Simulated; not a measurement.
**TiO2 (model structure): what the settings do to the optical spectrum**

How far do the settings move the optical read-outs of TiO2 (model structure)? The cell was made here by substitution or stacking, whether or not such a phase is known.

Calculated with an electronic-structure code; DFT, PBE, plane-wave PAW, default files, scalar-relativistic, independent-particle optical response without local fields.

Most raw output is cut from this account.

## 1. The starting structure

The cell holds 3 atoms: 1 Ti and 2 O. Its edges and angles: a = 2.765 Å, b = 2.765 Å, c = 28.414 Å, α = 90.0°, β = 90.0°, γ = 120.0°. All S replaced by O in a single layer of TiS2. Vacuum lies along c. The height across the vacuum is the one that the program set for its solve, not the one typed.

Coordinates:

```cif
data_structure
_symmetry_space_group_name_H-M 'P 1'
_symmetry_Int_Tables_number 1
_cell_length_a 2.7646
_cell_length_b 2.7646
_cell_length_c 28.4145
_cell_angle_alpha 90.000
_cell_angle_beta 90.000
_cell_angle_gamma 120.000
_cell_volume 188.08
loop_
_atom_site_label
_atom_site_type_symbol
_atom_site_fract_x
_atom_site_fract_y
_atom_site_fract_z
_atom_site_occupancy
Ti1 Ti 0.00000 0.00000 0.33165 1
O2 O 0.33333 0.66667 0.29105 1
O3 O 0.66667 0.33333 0.37225 1
```

## 2. Relaxation

Spectra hang on bond lengths, so the cell is first brought to its minimum.

This step: DFT, PBE, plane-wave PAW, default files, scalar-relativistic, relaxation.

input.yaml reads:

```yaml
crystal:
  lattice:
    - [2.76464216, 0.0, 0.0]
    - [-1.38232108, 2.39425035, 0.0]
    - [0.0, 0.0, 18.8475]
  atoms:
    - { symbol: Ti, position: [0.0, 0.0, 0.5] }
    - { symbol: O, position: [0.33333333, 0.66666667, 0.43879176] }
    - { symbol: O, position: [0.66666667, 0.33333333, 0.56120824] }
  periodic: [true, true, false]
kpoints:
  mp_grid: { grid: [11, 11, 1] }
scf:
  occupations: { method: fermi_dirac, width: 0.05 }
hamiltonian:
  xc: pbe
  pseudopotentials: { kind: paw }
output:
  forces: true
  stress: true
relax:
  f_tol: 0.02
  max_steps: 50
  cell: {}
```

Run with:

```console
dft run input.yaml --threads 4 --pin off --max-ram 8192MiB --backend cpu --events-out ev --progress --plain --runs-dir out
```

The job ended after 5.1 s (4 threads of Intel Xeon 6975P-C (Granite Rapids), shared host; peak memory 0.56 GiB).

With the open boundary the program solves in a cell lengthened to 28.4 Å along the normal; volumes below are of that cell.

The steps of the relaxation:

| step | energy less that of the first step (eV) | largest force component (eV/Å) | volume (Å³) |
| --- | --- | --- | --- |
| 1 | 0.0000 | 2.0866 | 188.08 |
| 2 | -0.7156 | 0.3888 | 206.75 |
| 3 | -0.7822 | 0.0607 | 215.03 |
| 4 | -0.7834 | 0.0321 | 216.74 |
| 5 | -0.7834 | 0.0021 | 216.94 |
| 6* | -0.8410 | 0.0015 | 216.94 |
| 7 | -0.8436 | 0.0007 | 219.42 |
| 8 | -0.8434 | 0.0027 | 219.88 |
| 9* | -0.8455 | 0.0028 | 219.88 |

Relaxation steps marked * repeat the geometry before them on a plane-wave basis chosen anew for their cell, so energy and pressure can jump there.

Forces are held to the 12 operations that the run works with; a distortion that breaks them can't arise in this run.

| cell as run | before | after | change |
| --- | --- | --- | --- |
| a (Å) | 2.765 | 2.989 | +8.1 % |
| b (Å) | 2.765 | 2.989 | +8.1 % |

The atoms that moved most (Å, along periodic axes as changes of fractional coordinates times the final cell, across vacuum about the mean position):

| atom | dx | dy | dz | length |
| --- | --- | --- | --- | --- |
| O3 | 0.000 | 0.000 | -0.189 | 0.189 |
| O2 | 0.000 | 0.000 | 0.189 | 0.189 |

The relaxed structure:

```
Ti O
1.0
     2.98919    0.00000    0.00000
    -1.49460    2.58872    0.00000
     0.00000    0.00000   28.41449
Ti O
1 2
Direct
  0.00000 0.00000 0.33165
  0.33333 0.66667 0.29769
  0.66667 0.33333 0.36562
```

The relaxation ends with a largest force component of 0.0028 eV/Å.

## 3. Spectrum

With the density converged, the vertical transitions are summed over the zone.

This step: DFT, PBE, plane-wave PAW, default files, scalar-relativistic, independent-particle optical response without local fields.

input.yaml reads:

```yaml
crystal:
  lattice:
    - [2.9891944467, 0.0, 0.0]
    - [-1.4945972233, 2.5887183277, 0.0]
    - [0.0, 0.0, 16.93]
  atoms:
    - { symbol: Ti, position: [0.0, 0.0, 0.5] }
    - { symbol: O, position: [0.3333333333, 0.6666666667, 0.44299685] }
    - { symbol: O, position: [0.6666666667, 0.3333333333, 0.55700315] }
kpoints:
  mp_grid: { grid: [10, 10, 1] }
scf:
  occupations: { method: fixed }
hamiltonian:
  xc: pbe
  pseudopotentials: { kind: paw }
output:
  optics:
    e_range: [0, 20]
    de: 0.05
    sigma: 0.1
    nscf_kmesh: { grid: [18, 18, 1] }
    bands: { spectra_wanted_up_to: 20 }
```

The job ended after 5.9 s (4 threads; peak memory 0.84 GiB).

Read-outs, printed or worked out from the files:

| Property | Result |
| --- | --- |
| static polarisability along x | 2.303 Å |
| onset (0.5 % absorbance, or the direct gap if higher) | 2.891 eV |
| strongest absorbance peak | 7.161 eV |
| peak absorbance | 18.14 % |
| least direct gap on the mesh | 2.891 eV |
| bands summed | 47 |
| spectra valid up to | 26.44 eV |
| program's estimate of the k-sum error in Im epsilon | 0.08 % |
| electrons in the f-sum | 13.23 |

The absorbance of the free sheet, E ∥ x or y has structure finer than the step of the table below, so its rows give means over 0.5 eV, whole bins alone (the curve runs from 0 to 20 eV). Peaks (eV: height): 3.70: 7.12, 4.40: 12.9, 5.50: 9.51, 6.05: 16.6, 7.15: 18.1, 7.95: 15.8, 9.75: 8.30.

Table of absorbance of the free sheet, E ∥ x or y by photon energy; means over each step:

| photon energy (eV) | absorbance of the free sheet, E ∥ x or y (%) |
| --- | --- |
| 2.0 | 0 |
| 2.5 | 0.00475 |
| 3.0 | 2.66 |
| 3.5 | 6.04 |
| 4.0 | 5.63 |
| 4.5 | 10.1 |
| 5.0 | 6.99 |
| 5.5 | 6.93 |
| 6.0 | 10.8 |
| 6.5 | 13.0 |
| 7.0 | 16.4 |
| 7.5 | 10.8 |
| 8.0 | 10.9 |
| 8.5 | 4.56 |
| 9.0 | 4.38 |
| 9.5 | 4.48 |
| 10.0 | 3.43 |
| 10.5 | 1.36 |
| 11.0 | 1.14 |
| 11.5 | 1.06 |
| 12.0 | 1.08 |
| 12.5 | 1.28 |
| 13.0 | 1.77 |
| 13.5 | 2.25 |
| 14.0 | 2.63 |
| 14.5 | 3.07 |
| 15.0 | 3.29 |
| 15.5 | 4.41 |
| 16.0 | 4.59 |
| 16.5 | 4.10 |
| 17.0 | 4.69 |
| 17.5 | 5.07 |
| 18.0 | 5.60 |
| 18.5 | 5.45 |
| 19.0 | 5.66 |
| 19.5 | 5.56 |

## 4. Scissors of 0.8 eV

A scissors shift moves all empty bands up rigidly, as a cheap stand-in for the quasiparticle correction.

input.yaml: that of step 3 with these lines changed.

```diff
@@ -21,2 +21,3 @@
     sigma: 0.1
+    scissors: 0.8
     nscf_kmesh: { grid: [18, 18, 1] }
```

Wall time 5.7 s (4 threads); peak memory 0.85 GiB; 21 s of CPU time.

Numbers from this step:

| Item | Value |
| --- | --- |
| static polarisability along x | 2.013 Å |
| onset (0.5 % absorbance, or the direct gap if higher) | 3.691 eV |
| strongest absorbance peak | 7.960 eV |
| peak absorbance | 19.72 % |
| least direct gap on the mesh | 3.691 eV |
| bands summed | 45 |
| spectra valid up to | 26.09 eV |
| electrons in the f-sum | 13.06 |

The absorbance of the free sheet has structure finer than the step of the table below, so its rows give means over 0.5 eV, whole bins alone (the curve runs from 0 to 20 eV). Peaks (eV: height): base run 3.70: 7.12, 4.40: 12.9, 5.50: 9.51, 6.05: 16.6, 7.15: 18.1, 7.95: 15.8, 9.75: 8.30; scissors of 0.8 eV 4.50: 8.52, 5.20: 14.8, 6.30: 10.7, 6.85: 18.3, 7.95: 19.7, 8.75: 17.1, 10.55: 8.91.

The runs together. The absorbance of the free sheet by photon energy; means over each step:

| photon energy (eV) | base run (%) | scissors of 0.8 eV (%) |
| --- | --- | --- |
| 2.0 | 0 | 0 |
| 2.5 | 0.00475 | 0 |
| 3.0 | 2.66 | 0 |
| 3.5 | 6.04 | 0.546 |
| 4.0 | 5.63 | 5.54 |
| 4.5 | 10.1 | 7.10 |
| 5.0 | 6.99 | 9.66 |
| 5.5 | 6.93 | 9.20 |
| 6.0 | 10.8 | 7.82 |
| 6.5 | 13.0 | 7.47 |
| 7.0 | 16.4 | 15.1 |
| 7.5 | 10.8 | 15.2 |
| 8.0 | 10.9 | 17.4 |
| 8.5 | 4.56 | 11.1 |
| 9.0 | 4.38 | 8.40 |
| 9.5 | 4.48 | 5.60 |
| 10.0 | 3.43 | 3.77 |
| 10.5 | 1.36 | 5.68 |
| 11.0 | 1.14 | 1.97 |
| 11.5 | 1.06 | 1.39 |
| 12.0 | 1.08 | 1.16 |
| 12.5 | 1.28 | 1.13 |
| 13.0 | 1.77 | 1.20 |
| 13.5 | 2.25 | 1.53 |
| 14.0 | 2.63 | 2.06 |
| 14.5 | 3.07 | 2.57 |
| 15.0 | 3.29 | 2.97 |
| 15.5 | 4.41 | 3.36 |
| 16.0 | 4.59 | 3.89 |
| 16.5 | 4.10 | 4.78 |
| 17.0 | 4.69 | 4.59 |
| 17.5 | 5.07 | 4.59 |
| 18.0 | 5.60 | 4.83 |
| 18.5 | 5.45 | 5.54 |
| 19.0 | 5.66 | 5.96 |
| 19.5 | 5.56 | 5.73 |

The static polarisability goes from 2.30 to 2.01 Å, the least direct gap goes from 2.89 to 3.69 eV, the onset goes from 2.89 to 3.69 eV and the strongest peak goes from 7.16 to 7.96 eV, at about the same cost.

## 5. Functional PBEsol

The cell stays as it is, so only the potential changes with the functional.

This step: DFT, PBEsol, plane-wave PAW, default files, scalar-relativistic, independent-particle optical response without local fields.

input.yaml: that of step 4 with these lines changed.

```diff
@@ -14,3 +14,3 @@
 hamiltonian:
-  xc: pbe
+  xc: pbesol
   pseudopotentials: { kind: paw }
@@ -21,3 +21,2 @@
     sigma: 0.1
-    scissors: 0.8
     nscf_kmesh: { grid: [18, 18, 1] }
```

Elapsed: 5.8 s, on 4 threads; peak memory 0.87 GiB.

This step gave:

```
static polarisability along x                         : 2.334 Å
onset (0.5 % absorbance, or the direct gap if higher) : 2.865 eV
strongest absorbance peak                             : 7.213 eV
peak absorbance                                       : 17.94 %
least direct gap on the mesh                          : 2.865 eV
bands summed                                          : 47
spectra valid up to                                   : 26.48 eV
electrons in the f-sum                                : 13.30
```

The absorbance of the free sheet has structure finer than the step of the table below, so its rows give means over 0.5 eV, whole bins alone (the curve runs from 0 to 20 eV). Peaks (eV: height): base run 3.70: 7.12, 4.40: 12.9, 5.50: 9.51, 6.05: 16.6, 7.15: 18.1, 7.95: 15.8, 9.75: 8.30; functional PBEsol 3.65: 7.14, 4.40: 13.0, 5.50: 9.44, 6.10: 16.5, 7.20: 17.9, 8.05: 16.1, 9.80: 8.24.

The runs together. Table of absorbance of the free sheet by photon energy; means over each step:

| photon energy (eV) | base run (%) | functional PBEsol (%) |
| --- | --- | --- |
| 2.0 | 0 | 0 |
| 2.5 | 0.00475 | 0.0114 |
| 3.0 | 2.66 | 2.92 |
| 3.5 | 6.04 | 6.10 |
| 4.0 | 5.63 | 5.77 |
| 4.5 | 10.1 | 10.2 |
| 5.0 | 6.99 | 7.00 |
| 5.5 | 6.93 | 6.96 |
| 6.0 | 10.8 | 10.3 |
| 6.5 | 13.0 | 13.0 |
| 7.0 | 16.4 | 15.9 |
| 7.5 | 10.8 | 11.6 |
| 8.0 | 10.9 | 11.4 |
| 8.5 | 4.56 | 4.37 |
| 9.0 | 4.38 | 4.81 |
| 9.5 | 4.48 | 3.77 |
| 10.0 | 3.43 | 4.52 |
| 10.5 | 1.36 | 1.58 |
| 11.0 | 1.14 | 1.19 |
| 11.5 | 1.06 | 1.08 |
| 12.0 | 1.08 | 1.12 |
| 12.5 | 1.28 | 1.32 |
| 13.0 | 1.77 | 1.74 |
| 13.5 | 2.25 | 2.26 |
| 14.0 | 2.63 | 2.75 |
| 14.5 | 3.07 | 3.29 |
| 15.0 | 3.29 | 3.44 |
| 15.5 | 4.41 | 4.51 |
| 16.0 | 4.59 | 4.65 |
| 16.5 | 4.10 | 4.12 |
| 17.0 | 4.69 | 4.92 |
| 17.5 | 5.07 | 5.13 |
| 18.0 | 5.60 | 5.73 |
| 18.5 | 5.45 | 5.33 |
| 19.0 | 5.66 | 5.76 |
| 19.5 | 5.56 | 6.06 |

The static polarisability goes from 2.30 to 2.33 Å, the least direct gap goes from 2.89 to 2.87 eV, the onset goes from 2.89 to 2.87 eV and the strongest peak goes from 7.16 to 7.21 eV, at about the same cost.

## 6. Cost and result

Times are for 4 threads of Intel Xeon 6975P-C (Granite Rapids), shared host. The runs compared:

| no. | run | static polarisability along x (Å) | onset (0.5 % absorbance, or the direct gap if higher) (eV) | strongest absorbance peak (eV) | time | memory (GiB) |
| --- | --- | --- | --- | --- | --- | --- |
| 1 | spectrum | 2.303 | 2.891 | 7.161 | 5.9 s | 0.84 |
| 2 | scissors of 0.8 eV | 2.013 | 3.691 | 7.960 | 5.7 s | 0.85 |
| 3 | functional PBEsol | 2.334 | 2.865 | 7.213 | 5.8 s | 0.87 |

## 7. Summary of results

| Item | Value |
| --- | --- |
| static polarisability along x | 2.30 Å |
| onset (0.5 % absorbance, or the direct gap if higher) | 2.89 eV |
| strongest absorbance peak | 7.16 eV |
| peak absorbance | 18.1 % |

What this shows: The static polarisability moves most in “scissors of 0.8 eV” (-13 %) and “functional PBEsol” (+1 %). Lines 0.1 eV wide carry a tail of absorption under the direct gap, past the threshold already at 2.82 eV. Across the runs of step 6 the static polarisability along x runs from 2.01 Å (scissors of 0.8 eV) to 2.33 Å (functional PBEsol). Excitons and phonon-assisted transitions are missing, and so are local fields; PBE gaps are as a rule too small, which pulls the onset down and the polarisability up. In the base run ε includes the program's bounded estimate of what the bands above those summed add. In the base run the cell is 16.9 Å high, and the in-plane polarisability is (ε − 1) times that height over 4π; a run in another cell uses its own height.

[Logs are printed without paths, hosts, clocks, repeated set-up lines and the standing remarks that a program may print on its own settings, such as how far it seeks lower states.]

[Hosts, paths, dates, database ids (printed as entryN), source tags and the programs' standing remarks are cut or masked in the printed files.]
